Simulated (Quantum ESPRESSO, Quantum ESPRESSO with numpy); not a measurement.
## What limits the mobility in K2Se

Aim: how strongly do carriers in K2Se couple to the lattice, and what mobility can be expected? The cell was relaxed beforehand at this level; its volume lies 10.2 % under that of the starting entry.

Main program and level: Quantum ESPRESSO 7.5; DFT LDA, scalar-relativistic, plane waves, GBRV ultrasoft pseudopotentials.

## Step 1: Starting point

It takes space group Fm-3m (No. 225, cubic). Conventional cell: a = 7.407 Å, b = 7.407 Å, c = 7.407 Å, α = 90.00°, β = 90.00°, γ = 90.00°. Nearest to K lie 4 Se at 3.21 Å. Nearest to Se lie 8 K at 3.21 Å. Farther neighbours and most contacts between anions are not listed.

## Step 2: Ground state

The self-consistent density of the unstrained cell, on which its band runs build.

Input file scf.in:

```
 &control
    calculation='scf',
    prefix='x',
    outdir='./tmp',
    pseudo_dir='./pseudo',
    tprnfor=.true.,
    tstress=.true.,
 /
 &system
    ibrav=0,
    nat=3,
    ntyp=2,
    ecutwfc=40.0,
    ecutrho=240.0,
    occupations='fixed',
    nbnd=14,
 /
 &electrons
    conv_thr=1.0d-12,
    mixing_beta=0.7,
    electron_maxstep=100,
 /
ATOMIC_SPECIES
 K      39.0983  K.upf
 Se     78.9710  Se.upf
CELL_PARAMETERS angstrom
     0.000000000    3.703401391    3.703401391
     3.703401391    0.000000000    3.703401391
     3.703401391    3.703401391    0.000000000
ATOMIC_POSITIONS crystal
 K      0.250000000   0.250000000   0.250000000
 K      0.750000000   0.750000000   0.750000000
 Se     0.000000000   0.000000000   0.000000000
K_POINTS automatic
 6 6 6 0 0 0
```

Run with:

```bash
> OMP_NUM_THREADS=1 mpirun -n 4 pw.x -nk 4 -in scf.in > scf.out
```

The log of the run:

```text
Program PWSCF v.7.5

     This program is part of the open-source Quantum ESPRESSO suite
     for quantum simulation of materials; please cite
         "P. Giannozzi et al., J. Phys.:Condens. Matter 21 395502 (2009);
         "P. Giannozzi et al., J. Phys.:Condens. Matter 29 465901 (2017);
         "P. Giannozzi et al., J. Chem. Phys. 152 154105 (2020);
     in publications or presentations arising from this work. More details at

     Message from routine setup:
[...]
Total force =     0.000000     Total SCF correction =     0.000000

     Computing stress (Cartesian axis) and pressure

          total   stress  (Ry/bohr**3)                   (kbar)     P=       -4.02
[...]
0.00000000  -0.00002733   0.00000000            0.00       -4.02        0.00
   0.00000000   0.00000000  -0.00002733            0.00        0.00       -4.02

     Writing all to output data dir ./tmp/x.save/ :
     XML data file, charge density, pseudopotentials, collected wavefunctions

   JOB DONE.
[key lines of the parts left out:]
!    total energy              =    -157.36225845 Ry
convergence has been achieved in  19 iterations
```

Run time: 11 s. Hardware: 4 MPI ranks of Arm Neoverse V2, shared host; peak memory 0.1 GiB; 43 s of CPU time.

This step gave:

```yaml
free_energy: -2141.0226 eV
energy_per_atom: -713.6742 eV
volume_per_atom: 33.86 Å³
pressure: -0.4020 GPa
gap_on_the_ground_state_mesh: 2.110 eV
```

At this level the gap is 2.11 eV on the k-mesh of the self-consistent run, which can miss the band edges.

## Step 3: Effective masses

Central differences along 13 directions give the curvature at each extremum. Two step lengths are used, which the caption names.

Input file bands.in:

```
 &control
  verbosity = 'high'
    calculation='bands',
    prefix='x',
    outdir='./tmp',
    pseudo_dir='./pseudo',
 /
 &system
  nbnd = 21
    ibrav=0,
    nat=3,
    ntyp=2,
    ecutwfc=40.0,
    ecutrho=240.0,
    occupations='fixed',
 /
 &electrons
  diago_full_acc = .true.
  diago_thr_init = 1.0d-9
    conv_thr=1.0d-12,
    mixing_beta=0.7,
    electron_maxstep=100,
 /
ATOMIC_SPECIES
 K      39.0983  K.upf
 Se     78.9710  Se.upf
CELL_PARAMETERS angstrom
     0.000000000    3.703401391    3.703401391
     3.703401391    0.000000000    3.703401391
     3.703401391    3.703401391    0.000000000
ATOMIC_POSITIONS crystal
 K      0.250000000   0.250000000   0.250000000
 K      0.750000000   0.750000000   0.750000000
 Se     0.000000000   0.000000000   0.000000000
K_POINTS crystal
 106
   0.000000000  0.000000000  0.000000000 1
   0.000000000  0.004715317  0.004715317 1
   0.004715317  0.000000000  0.004715317 1
   0.004715317  0.004715317  0.000000000 1
   0.003334233  0.003334233  0.006668465 1
  -0.003334233  0.003334233  0.000000000 1
   0.003334233  0.006668465  0.003334233 1
  -0.003334233  0.000000000  0.003334233 1
      [... 98 more points cut here ...]
```

Run with:

```bash
> OMP_NUM_THREADS=1 mpirun -n 4 pw.x -nk 4 -in bands.in > bands.out
```

The log of the run:

```text
[banner, memory and clock lines left out]
Program PWSCF v.7.5

     Atomic positions and unit cell read from directory:
     ./tmp/x.save/

     Message from routine setup:
     using ibrav=0 with symmetry is DISCOURAGED, use correct ibrav instead

     G-vector sticks info

     bravais-lattice index     =            0
     lattice parameter (alat)  =       9.8973  a.u.
     unit-cell volume          =     685.5339 (a.u.)^3
     number of atoms/cell      =            3
     number of atomic types    =            2
     number of electrons       =        24.00
[...]
10.2522  10.2522  10.8178  10.8193  10.8193

          k = 0.0000 0.0067-0.0000 (  2891 PWs)   bands (ev):

[...]
10.2522  10.2522  10.8178  10.8193  10.8193

          k =-0.0000 0.0000 0.0067 (  2891 PWs)   bands (ev):

[...]
10.2522  10.2522  10.8178  10.8193  10.8193

     [... levels at further points cut ...]
          k =-0.6686-0.0385-0.0385 (  2925 PWs)   bands (ev):

   -26.0484 -26.0188 -10.1645  -9.9574  -9.9564  -9.5909  -9.5902  -9.5571
    -7.1113   1.8229   2.7275   2.7422   5.9424   7.6903   9.0361   9.4675
     9.9990  10.0678  10.4796  10.6765  10.7577

     XML data file, pseudopotentials, collected wavefunctions
```

The job ended after 51 s (4 MPI ranks; peak memory 0.09 GiB; 3.4 min of CPU time).

This step gave:

```
gap                             : 2.11 eV
least direct gap at the extrema : 2.359 eV
```

Principal masses from central differences at 0.008 and 0.03 1/Å; none where several bands meet, where no mass tensor could be fitted or where the gap at the point is too small for a parabola; 0.04 and 0.08 1/Å away from Γ, extrapolated to zero step, since the plane-wave count jumps with k. Band extrema:

| band | point | k1 | k2 | k3 | valleys in the zone | degeneracy | E - E_VBM (eV) | direct gap there (eV) | m1 (m_e) | m2 (m_e) | m3 (m_e) | DOS mass of one valley (m_e) | conductivity mass (m_e) | non-parabolicity (1/eV) |
| --- | --- | --- | --- | --- | --- | --- | --- | --- | --- | --- | --- | --- | --- | --- |
| conduction | Γ | 0 | 0 | 0 | 1 | 1 | 2.11 | 2.359 | 0.301 | 0.301 | 0.301 | 0.301 | 0.301 | - |
| valence | X | 0 | 0.5 | 0.5 | 3 | 2 | 0 | 3.173 | - | - | - | - | - | - |

The refined gap is 2.110 eV, within a few meV of the value on the ground-state mesh.

## Step 4: Deformation potentials

Levels of different cells share no zero. Differences between bands need none; single edges are taken against the potential at the nuclei and a deep semicore band.

This step: DFT LDA, scalar-relativistic, plane waves, GBRV ultrasoft pseudopotentials (Quantum ESPRESSO with numpy post-processing).

This step gave:

- bulk modulus: 21.8 GPa
- conduction volume potential: -0.594 eV, from the deepest semicore band
- valence volume potential: 1.453 eV, from the deepest semicore band
- C11: 35.2 GPa
- C12: 14.8 GPa
- C44: 8.8 GPa
- effective acoustic potentials: 0.59 eV, electrons, as the scattering model takes them: the volume part, with a shear part where a uniaxial potential or b and d were obtained; below cubic symmetry the r.m.s. over the strain directions that were run, each counted once
- volume deformation potential of the gap: -2.048 eV, dE_gap/dlnV
- pressure coefficient of the gap: 93.8 meV/GPa

Central differences at +-0.01; hydro per unit volume strain; trig: xy = yz = xz; mean over a degenerate set; potential at the nuclei: smooth potential under a Gaussian of 0.2 Å, mean over atoms; neither reference gives absolute potentials. Deformation, by row:

| strain | band | point | kx (Å⁻¹) | ky (Å⁻¹) | kz (Å⁻¹) | dE/d(strain), from the electrostatic potential at the nuclei (eV) | the same from the deepest semicore band (eV) | lowest branch less the mean (eV) | highest branch less the mean (eV) |
| --- | --- | --- | --- | --- | --- | --- | --- | --- | --- |
| hydro | conduction | Γ | 0 | 0 | 0 | -0.53 | -0.594 | - | - |
| hydro | valence | X | -0.848 | 0 | 0 | 1.517 | 1.453 | 0 | 0 |
| zz | conduction | Γ | 0 | 0 | 0 | -0.528 | -0.596 | - | - |
| zz | valence | X | -0.848 | 0 | 0 | 1.015 | 0.948 | -0.298 | 0.298 |
| zz | valence | X | 0 | 0 | -0.848 | 2.524 | 2.457 | 0 | 0 |
| trig | conduction | Γ | 0 | 0 | 0 | -0.02 | -0.023 | - | - |
| trig | valence | X | -0.848 | 0 | 0 | -0.012 | -0.015 | -2.143 | 2.143 |

One per cent more volume, by uniform scaling, moves the gap of 2.11 eV by -20 meV.

## Step 5: Linear response at Γ

The response to fields and displacements at Γ gives ε∞, the Born charges and the optical modes.

This step: DFT LDA, scalar-relativistic, plane waves, GBRV ultrasoft pseudopotentials (Quantum ESPRESSO 7.5).

Input file ph.in:

```
phonons
 &inputph
    prefix='x',
    outdir='./tmp',
    fildyn='g.dyn',
    tr2_ph=1.0d-16,
    epsil=.true.,
 /
0.000000000 0.000000000 0.000000000
```

scf.in is that of step 2.

Run with:

```bash
> OMP_NUM_THREADS=1 mpirun -n 4 ph.x -nk 4 -in ph.in > ph.out
```

The log of the run:

```text
[banner, memory and clock lines left out]
Program PHONON v.7.5

     ./tmp/x.save/

     IMPORTANT: XC functional enforced from input :
     Exchange-correlation= PZ
                           (   1   1   0   0   0   0   0)
     Any further DFT definition will be discarded
     Please, verify this is what you really want

     G-vector sticks info

     Reading collected, re-writing distributed wavefunctions in ./tmp/

     Number and degeneracy of irreps per q-point
       N         xq(1)         xq(2)         xq(3)   N irreps
[...]
freq (    1) =       0.081398 [THz] =       2.715139 [cm-1]
     freq (    2) =       0.081398 [THz] =       2.715139 [cm-1]
     freq (    3) =       0.081398 [THz] =       2.715139 [cm-1]
[...]
freq (    8) =       4.154213 [THz] =     138.569628 [cm-1]
     freq (    9) =       4.154213 [THz] =     138.569628 [cm-1]
 **************************************************************************

     Mode symmetry, O_h (m-3m)  point group:

     freq (   1-   3) =          2.7  [cm-1]   --> T_1u G_15  G_4- I
     freq (   4-   6) =        130.5  [cm-1]   --> T_2g G_25' G_5+ R
     freq (   7-   9) =        138.6  [cm-1]   --> T_1u G_15  G_4- I
```

Run time: 2.3 min. Hardware: 4 MPI ranks; peak memory 0.22 GiB; 9 min of CPU time.

ε∞:

```
3.45 0.00 0.00
0.00 3.45 0.00
0.00 0.00 3.45
```

Born charge (rows field, columns displacement), before the sum rule (e), principal values of the symmetric part by kind of site:

| atom | atoms with these values | low | middle | high | mean |
| --- | --- | --- | --- | --- | --- |
| K1 | 2 | 0.91 | 0.91 | 0.91 | 0.91 |
| Se3 | 1 | -1.85 | -1.85 | -1.85 | -1.85 |

In full for Se3:

```
-1.85  0.00  0.00
 0.00 -1.85  0.00
 0.00  0.00 -1.85
```

Normalised displacements of the dynamical-matrix file; no sum rule. The modes at Γ (shares of kinetic energy by element, %):

| mode | frequency (cm⁻¹) | symmetry | K % | Se % |
| --- | --- | --- | --- | --- |
| 1 | 2.7 | T_1u G_15 G_4- I | 50 | 50 |
| 2 | 2.7 | T_1u G_15 G_4- I | 50 | 50 |
| 3 | 2.7 | T_1u G_15 G_4- I | 50 | 50 |
| 4 | 130.5 | T_2g G_25' G_5+ R | 100 | 0 |
| 5 | 130.5 | T_2g G_25' G_5+ R | 100 | 0 |
| 6 | 130.5 | T_2g G_25' G_5+ R | 100 | 0 |
| 7 | 138.6 | T_1u G_15 G_4- I | 50 | 50 |
| 8 | 138.6 | T_1u G_15 G_4- I | 50 | 50 |
| 9 | 138.6 | T_1u G_15 G_4- I | 50 | 50 |

Displacements in mode 6 (130.5 cm⁻¹), the largest set to 1:
```
K1  -0.67  1.00 -0.66
K2   0.67 -1.00  0.66
Se3  0.00  0.00  0.00
```

Displacements in mode 7 (138.6 cm⁻¹), the largest set to 1:
```
K1   0.91 -1.00 -0.96
K2   0.91 -1.00 -0.96
Se3 -0.90  0.99  0.95
```

The ε∞ is isotropic, 3.45. Mean Born charge (rows field, columns displacement), before the sum rule: K1 0.91, Se3 -1.85 e.

## Step 6: Modes, infrared intensities and the static constant

The dynamical matrix is diagonalised with the sum rule, and the modes' dipoles give the ionic part of the static constant.

Input file dynmat.in:

```
 &input
    fildyn='g.dyn',
    asr='simple',
    fileig='dynmat.eig',
    lperm=.true.,
 /
```

Run with:

```bash
> dynmat.x -in dynmat.in > dynmat.out
```

The log of the run:

```text
[banner, memory and clock lines left out]
Program DYNMAT v.7.5

     Reading Dynamical Matrix from file g.dyn
     ...Force constants read
     ...epsilon and Z* read
     A direction for q was not specified:TO-LO splitting will be absent

     Polarizability (A^3 units)
     multiply by 0.550131 for Clausius-Mossotti correction
        19.831883    0.000000   -0.000000
        -0.000000   19.831883    0.000000
         0.000000   -0.000000   19.831883

     IR activities are in (D/A)^2/amu units

# mode   [cm-1]    [THz]      IR
    1     -0.00   -0.0000    0.0000
[...]
... with zone-center polar mode contributions
[...]
-0.000000    5.634709    0.000000
        -0.000000    0.000000    5.634709

0    -0.000000   0.000000   )
 ( -0.000000   0.000000    -0.579237   0.000000    -0.000000   0.000000   )
 ( -0.000000   0.000000     0.573557   0.000000     0.000000   0.000000   )
     freq (    9) =       4.153399 [THz] =     138.542482 [cm-1]
 (  0.000000   0.000000     0.000000   0.000000    -0.579237   0.000000   )
 (  0.000000   0.000000     0.000000   0.000000    -0.579237   0.000000   )
 (  0.000000   0.000000    -0.000000   0.000000     0.573557   0.000000   )
 **************************************************************************
```

Wall time 0.46 s (1 thread); peak memory 0.22 GiB.

Unit eigenvectors of the mass-weighted matrix after the sum rule; no LO-TO term. The modes at Γ (shares of kinetic energy by element, %):

| mode | frequency (cm⁻¹) | symmetry | K % | Se % |
| --- | --- | --- | --- | --- |
| 1 | 0.0 | T_1u G_15 G_4- I | 50 | 50 |
| 2 | 0.0 | T_1u G_15 G_4- I | 50 | 50 |
| 3 | 0.0 | T_1u G_15 G_4- I | 50 | 50 |
| 4 | 130.4 | T_2g G_25' G_5+ R | 100 | 0 |
| 5 | 130.4 | T_2g G_25' G_5+ R | 100 | 0 |
| 6 | 130.4 | T_2g G_25' G_5+ R | 100 | 0 |
| 7 | 138.5 | T_1u G_15 G_4- I | 50 | 50 |
| 8 | 138.5 | T_1u G_15 G_4- I | 50 | 50 |
| 9 | 138.5 | T_1u G_15 G_4- I | 50 | 50 |

Each mode apart, no LO-TO term. Infrared lines, with heights relative to the strongest:

| position (cm⁻¹) | lines merged | label | IR intensity, relative |
| --- | --- | --- | --- |
| 130 | 3 | T_2g G_25' G_5+ R | 0.0 |
| 139 | 3 | T_1u G_15 G_4- I | 100 |

ε₀ (ions relaxed, fixed cell):

```
5.63 0.00 0.00
0.00 5.63 0.00
0.00 0.00 5.63
```

The highest mode in this list at Γ, 138.5 cm⁻¹, has its largest share on K (50 % of the kinetic energy). The strongest infrared line lies at 139 cm⁻¹ (T_1u G_15 G_4- I).

[end of part 1 of 2]

[Launcher and loader lines and one remark on files are left out of these logs.]

[Logs are printed without paths, hosts, clocks, repeated set-up lines and the standing remarks that a program may print on its own settings, such as how far it seeks lower states.]

[Hosts, paths, dates, database ids (printed as entryN), source tags and the programs' standing remarks are cut or masked in the printed files.]
